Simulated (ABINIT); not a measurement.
# Aluminum (Fm-3m): electron-phonon coupling, part 4 of 5

Wanted: the coupling constant λ of Aluminum (Fm-3m) at ambient pressure.

ABINIT 10.8.3; DFT LDA, scalar-relativistic, plane waves, PseudoDojo norm-conserving pseudopotentials.

So far. Step 7 (Interpolated phonon bands): All branches are real along the path. Step 8 (Sums over the zone): At 300 K the heat capacity has reached 91 % of the Dulong-Petit value. The relaxed cell has a = 3.981 Å (conventional setting).

### Step 10. Electron-phonon sums

The double-delta sum over the Fermi surface is done by tetrahedra, which need no width.

Contents of eph.abi:

```
# electron-phonon driver
optdriver 7
eph_task 1
getwfk_filepath "nscfo_WFK"
getddb_filepath "all_DDB"
getdvdb_filepath "all_DVDB"
ddb_ngqpt 4 4 4
eph_intmeth 2
eph_fsewin 0.15
symdynmat 0
dipdip 0
dipquad 0
quadquad 0
ph_ngqpt 12 12 12
ph_nqshift 1
ph_qshift 0.0 0.0 0.0
ph_intmeth 1
ph_smear 3.0 meV
ph_ndivsm 8
ph_nqpath 3
ph_qpath 
    0.0 0.0 0.0
    0.5 0.0 0.5
    0.625 0.25 0.625
prtphdos 0

# basis, mesh and filling
ecut 16.0
ngkpt 24 24 24
nshiftk 1
shiftk 0.0 0.0 0.0
istwfk *1
occopt 7
tsmear 0.01
nband 6
nstep 100
diemac 1000000.0
prtebands 0
prtgsr 0

# cell and atoms
acell 5.319906565 5.319906565 5.319906565
rprim 
    0.0 0.7071067812 0.7071067812
    0.7071067812 0.0 0.7071067812
    0.7071067812 0.7071067812 0.0
ntypat 1
znucl 13
natom 1
typat 1
xred 
    0.0 0.0 0.0
pp_dirpath "./pseudo"
pseudos "Al.upf"
```

Launch:

```bash
$ mrgdv merge all_DVDB dfpt_gammao_POT1 dfpt_qo_DS1_POT1 dfpt_qo_DS1_POT2 dfpt_qo_DS2_POT1 dfpt_qo_DS2_POT2 dfpt_qo_DS3_POT1 dfpt_qo_DS4_POT1 dfpt_qo_DS4_POT2 dfpt_qo_DS4_POT3 dfpt_qo_DS5_POT1 dfpt_qo_DS5_POT3 dfpt_qo_DS6_POT1 dfpt_qo_DS7_POT1 dfpt_qo_DS7_POT2
$ OMP_NUM_THREADS=1 mpirun -n 2 abinit eph.abi > eph.log
```

eph.abo, the main output file:

```text
[banners, grids, parts of the stress and lines that vanish by symmetry left out]
- input  file    -> eph.abi
- output file    -> eph.abo
- root for input  files -> ephi
- root for output files -> epho

 Symmetries : space group Fm -3 m (#225); Bravais cF (face-center cubic)
================================================================================
 Values of the parameters that define the memory need of the present run
     intxc =       0    ionmov =       0      iscf =       7    lmnmax =       6
     lnmax =       6     mgfft =      20  mpssoang =       3    mqgrid =    3001
     natom =       1  nloc_mem =       1    nspden =       1   nspinor =       1
    nsppol =       1      nsym =      48    n1xccc =    2501    ntypat =       1
    occopt =       7   xclevel =       1
-    mband =           6        mffmem =           1         mkmem =         207
       mpw =         335          nfft =        8000          nkpt =         413
================================================================================
================================================================================

--------------------------------------------------------------------------------
------------- Echo of variables that govern the present computation ------------
--------------------------------------------------------------------------------
-
- outvars: echo of selected default values
-   iomode0 =  0 , fftalg0 =312 , wfoptalg0 =  0
-
- outvars: echo of global parameters not present in the input file
-  max_nthreads =    1
-
 -outvars: echo values of preprocessed input variables --------
            acell      5.3199065650E+00  5.3199065650E+00  5.3199065650E+00 Bohr
              amu      2.69815390E+01
        ddb_ngqpt        4    4    4
           dipdip           0
          dipquad           0
             ecut      1.60000000E+01 Hartree
       eph_fsewin      1.50000000E-01 Hartree
-          fftalg         312
           istwfk        1    0    0    0    0    0    0    0    0    0
                         0    0    1    0    0    0    0    0    0    0
                         0    0    0    0    0    0    0    0    0    0
                         0    0    0    0    0    0    0    0    0    0
                         0    0    0    0    0    0    0    0    0    0
                       outvar_i_n : Printing only first  50 k-points.
              ixc       -1012
              kpt      0.00000000E+00  0.00000000E+00  0.00000000E+00
                       4.16666667E-02  0.00000000E+00  0.00000000E+00
                       8.33333333E-02  0.00000000E+00  0.00000000E+00
                       1.25000000E-01  0.00000000E+00  0.00000000E+00
                       [...]
                       outvar_i_n : Printing only first  50 k-points.
         kptrlatt       24    0    0      0   24    0      0    0   24
          kptrlen      1.27677758E+02
P           mkmem         207
            natom           1
            nband           6
            ngfft          20      20      20
             nkpt         413
            nstep         100
             nsym          48
           ntypat           1
              occ      2.000000  1.000000  0.000000  0.000000  0.000000  0.000000
                       2.000000  1.000000  0.000000  0.000000  0.000000  0.000000
                       2.000000  1.000000  0.000000  0.000000  0.000000  0.000000
                       2.000000  1.000000  0.000000  0.000000  0.000000  0.000000
                       [...]
                       prtocc : prtvol=0, do not print more k-points.
           occopt           7
        optdriver           7
       ph_intmeth        1
        ph_ndivsm           8
         ph_ngqpt       12   12   12
        ph_nqpath           3
         ph_smear      1.10247967E-04 Hartree
        prtebands           0
           prtgsr           0
         prtphdos           0
         quadquad           0
            rprim      0.0000000000E+00  7.0710678120E-01  7.0710678120E-01
                       7.0710678120E-01  0.0000000000E+00  7.0710678120E-01
                       7.0710678120E-01  7.0710678120E-01  0.0000000000E+00
          spgroup         225
        symdynmat        0
           symrel      1  0  0   0  1  0   0  0  1      -1  0  0   0 -1  0   0  0 -1
                       0 -1  1   0 -1  0   1 -1  0       0  1 -1   0  1  0  -1  1  0
                      -1  0  0  -1  0  1  -1  1  0       1  0  0   1  0 -1   1 -1  0
                       0  1 -1   1  0 -1   0  0 -1       0 -1  1  -1  0  1   0  0  1
                       [...]
            typat      1
              wtk        0.00007    0.00058    0.00058    0.00058    0.00058    0.00058
                         0.00058    0.00058    0.00058    0.00058    0.00058    0.00058
                         0.00029    0.00043    0.00174    0.00174    0.00174    0.00174
                         0.00174    0.00174    0.00174    0.00174    0.00174    0.00174
                       [...]
                       outvars : Printing only first  50 k-points.
            znucl       13.00000

================================================================================

 chkinp: Checking input parameters for consistency.

================================================================================
== DATASET  1 ==================================================================
-   mpi_nproc: 2, omp_nthreads: 1 (-1 if OMP is not activated)

--- !DatasetInfo
iteration_state: {dtset: 1, }
dimensions: {natom: 1, nkpt: 413, mband: 6, nsppol: 1, nspinor: 1, nspden: 1, mpw: 335, }
cutoff_energies: {ecut:  16.0, pawecutdg:  -1.0, }
electrons: {nelect:   3.00000000E+00, charge:   0.00000000E+00, occopt:   7.00000000E+00, tsmear:   1.00000000E-02, }
meta: {optdriver: 7, eph_task: 1, }
...

 mkfilename: getwfk from: nscfo_WFK

 mkfilename: getddb from: all_DDB

 mkfilename: getdvdb from: all_DVDB

- Reading GS states from WFK file: nscfo_WFK
- Reading DDB from file: all_DDB
- Reading DVDB from file: all_DVDB

  ==== Info on the Cryst% object ====
 Real(R)+Recip(G) space primitive vectors, cartesian coordinates (Bohr,Bohr^-1):
 R(1)=  0.0000000  3.7617420  3.7617420  G(1)= -0.1329171  0.1329171  0.1329171
 R(2)=  3.7617420  0.0000000  3.7617420  G(2)=  0.1329171 -0.1329171  0.1329171
 R(3)=  3.7617420  3.7617420  0.0000000  G(3)=  0.1329171  0.1329171 -0.1329171
 Unit cell volume ucvol=  1.0646259E+02 bohr^3
 Angles (23,13,12)=  6.00000000E+01  6.00000000E+01  6.00000000E+01 degrees
 Time-reversal symmetry is present
 Reduced atomic positions [iatom, xred, symbol]:
    1)    0.0000000  0.0000000  0.0000000  Al

 DDB file with 8 blocks has been read.
- Cannot find dielectric tensor and Born effective charges in DDB file: all_DDB
 Values initialized with zeros.
- Cannot find quadrupole tensor in DDB file: all_DDB
 Values initialized with zeros.
       Homogeneous q point set in the B.Z.
 Grid q points  :       64
  1)   0.00000000E+00  0.00000000E+00  0.00000000E+00
  2)   2.50000000E-01  0.00000000E+00  0.00000000E+00
  3)   5.00000000E-01  0.00000000E+00  0.00000000E+00
  4)  -2.50000000E-01  0.00000000E+00  0.00000000E+00
  5)   0.00000000E+00  2.50000000E-01  0.00000000E+00
  6)   2.50000000E-01  2.50000000E-01  0.00000000E+00
  7)   5.00000000E-01  2.50000000E-01  0.00000000E+00
  8)  -2.50000000E-01  2.50000000E-01  0.00000000E+00
  9)   0.00000000E+00  5.00000000E-01  0.00000000E+00
 10)   2.50000000E-01  5.00000000E-01  0.00000000E+00
 11)   5.00000000E-01  5.00000000E-01  0.00000000E+00
 12)  -2.50000000E-01  5.00000000E-01  0.00000000E+00
 13)   0.00000000E+00 -2.50000000E-01  0.00000000E+00
 14)   2.50000000E-01 -2.50000000E-01  0.00000000E+00
[...]
58)   2.50000000E-01  5.00000000E-01 -2.50000000E-01
 59)   5.00000000E-01  5.00000000E-01 -2.50000000E-01
 60)  -2.50000000E-01  5.00000000E-01 -2.50000000E-01
 61)   0.00000000E+00 -2.50000000E-01 -2.50000000E-01
 62)   2.50000000E-01 -2.50000000E-01 -2.50000000E-01
 63)   5.00000000E-01 -2.50000000E-01 -2.50000000E-01
 64)  -2.50000000E-01 -2.50000000E-01 -2.50000000E-01

 The interatomic forces have been obtained

--- Pseudopotential description ------------------------------------------------
- pspini: atom type   1  psp file is ./pseudo/Al.upf

   1.72317429E+00                                ecore*ucvol(ha*bohr**3)
--------------------------------------------------------------------------------

 Linear tetrahedron method.
 Mesh step:  10.0 (meV) with npts: 3367
 From emin:  -3.7 to emax:  29.9 (eV)
 Number of k-points in the IBZ: 413
 Fermi level:   8.05747921E+00 (eV)
 Total electron DOS at Fermi level in states/eV:   3.72020096E-01
 Total number of electrons at eF:    3.0

- Writing electron DOS to file: epho_EDOS

 ==== Fermi surface info ====
 FS integration done with tetrahedron method
 Total number of k-points in the full mesh: 13824
 For spin: 1
    Number of BZ k-points close to the Fermi surface: 11787 [ 85.3 %]
    Maximum number of bands crossing the Fermi level: 4
    min band: 1
    Max band: 4

 q-point =    0.000000E+00    0.000000E+00    0.000000E+00
 Mode number    Frequency (Ha)  Linewidth (Ha)  Lambda(q,n)
    1        0.000000E+00    0.000000E+00    0.000000E+00
    2        0.000000E+00    0.000000E+00    0.000000E+00
    3        0.000000E+00    0.000000E+00    0.000000E+00

 q-point =    2.500000E-01    0.000000E+00    0.000000E+00
 Mode number    Frequency (Ha)  Linewidth (Ha)  Lambda(q,n)
    1        5.222395E-04    5.668999E-07    6.535818E-02
    2        5.222395E-04    5.669043E-07    6.535868E-02
    3        1.059313E-03    1.054782E-05    2.955609E-01

 q-point =    5.000000E-01    0.000000E+00    0.000000E+00
 Mode number    Frequency (Ha)  Linewidth (Ha)  Lambda(q,n)
    1        6.604381E-04    1.432327E-06    1.032550E-01
    2        6.604381E-04    1.432327E-06    1.032550E-01
    3        1.455543E-03    1.047638E-05    1.554870E-01

 q-point =    2.500000E-01    2.500000E-01    0.000000E+00
 Mode number    Frequency (Ha)  Linewidth (Ha)  Lambda(q,n)
    1        6.446483E-04    1.773362E-06    1.341791E-01
    2        6.446483E-04    1.773362E-06    1.341791E-01
    3        1.051224E-03    1.193797E-05    3.396824E-01

 q-point =    5.000000E-01    2.500000E-01    0.000000E+00
 Mode number    Frequency (Ha)  Linewidth (Ha)  Lambda(q,n)
    1        8.105317E-04    2.378477E-06    1.138392E-01
    2        1.038583E-03    3.762150E-06    1.096696E-01
[...]
q-point =   -2.500000E-01    2.500000E-01    0.000000E+00
 Mode number    Frequency (Ha)  Linewidth (Ha)  Lambda(q,n)
[...]
3        1.293857E-03    1.285304E-05    2.414160E-01

 q-point =    5.000000E-01    5.000000E-01    0.000000E+00
 Mode number    Frequency (Ha)  Linewidth (Ha)  Lambda(q,n)
    1        9.172376E-04    3.854949E-06    1.440748E-01
    2        9.172376E-04    3.854949E-06    1.440748E-01
    3        1.542462E-03    1.013802E-05    1.339854E-01

 q-point =   -2.500000E-01    5.000000E-01    2.500000E-01
 Mode number    Frequency (Ha)  Linewidth (Ha)  Lambda(q,n)
    1        1.009526E-03    3.023688E-06    9.328990E-02
    2        1.252227E-03    1.055032E-05    2.115593E-01
    3        1.252227E-03    1.055031E-05    2.115591E-01

 lambda=   0.4470

== END DATASET(S) ==============================================================
================================================================================

 -outvars: echo values of variables after computation
            acell      5.3199065650E+00  5.3199065650E+00  5.3199065650E+00 Bohr
           etotal      0.0000000000E+00
            fcart      0.0000000000E+00  0.0000000000E+00  0.0000000000E+00
           strten      0.0000000000E+00  0.0000000000E+00  0.0000000000E+00
================================================================================
```

The job ended after 1.7 min (2 MPI ranks of Intel Xeon Platinum 8259CL at 2.50GHz (Skylake/Cascade Lake), shared host).

Read from the output:

```
electron-phonon coupling constant                   : 0.447
density of states at the Fermi level                : 0.3720 states/eV/cell
logarithmic mean frequency weighted by the coupling : 328.9 K
```

Couplings of single modes at the solved wavevectors; frequencies and widths converted from Hartree. Mode couplings:

```tsv
q (fractions)	mode	frequency (cm⁻¹)	lambda	linewidth (GHz)
0.25 0 0	1	114.6	0.0654	3.73
0.25 0 0	2	114.6	0.0654	3.73
0.25 0 0	3	232.5	0.2956	69.4
0.5 0 0	1	144.9	0.1033	9.42
0.5 0 0	2	144.9	0.1033	9.42
0.5 0 0	3	319.5	0.1555	68.93
0.25 0.25 0	1	141.5	0.1342	11.67
0.25 0.25 0	2	141.5	0.1342	11.67
0.25 0.25 0	3	230.7	0.3397	78.55
0.5 0.25 0	1	177.9	0.1138	15.65
0.5 0.25 0	2	227.9	0.1097	24.75
0.5 0.25 0	3	302.1	0.2116	83.88
-0.25 0.25 0	1	159.4	0.0251	2.77
-0.25 0.25 0	2	214.4	0.1747	34.88
-0.25 0.25 0	3	284	0.2414	84.57
0.5 0.5 0	1	201.3	0.1441	25.36
0.5 0.5 0	2	201.3	0.1441	25.36
0.5 0.5 0	3	338.5	0.134	66.7
-0.25 0.5 0.25	1	221.6	0.0933	19.89
-0.25 0.5 0.25	2	274.8	0.2116	69.42
-0.25 0.5 0.25	3	274.8	0.2116	69.42
```

ω_log is not in the output file: it is worked out here from the mode couplings with the weights of the stars. The run also writes an interpolated α²F; it is smeared by 3 meV, which distorts soft spectra, and is not used here.

λ sums to 0.45 on the q mesh, where the acoustic modes at Γ count as zero; the strongest single coupling, 0.34, is that of mode 3 at q = (0.25 0.25 0) (the Gaussian sums give totals of 0.57 and 0.45).

(Part 4 of 5 ends here.)

[Host names and launcher messages were left out of these logs when they were recorded.]

[Logs are printed without paths, hosts, clocks, repeated set-up lines and the standing remarks that a program may print on its own settings, such as how far it seeks lower states.]

[Hosts, paths, dates, database ids (printed as entryN), source tags and the programs' standing remarks are cut or masked in the printed files.]
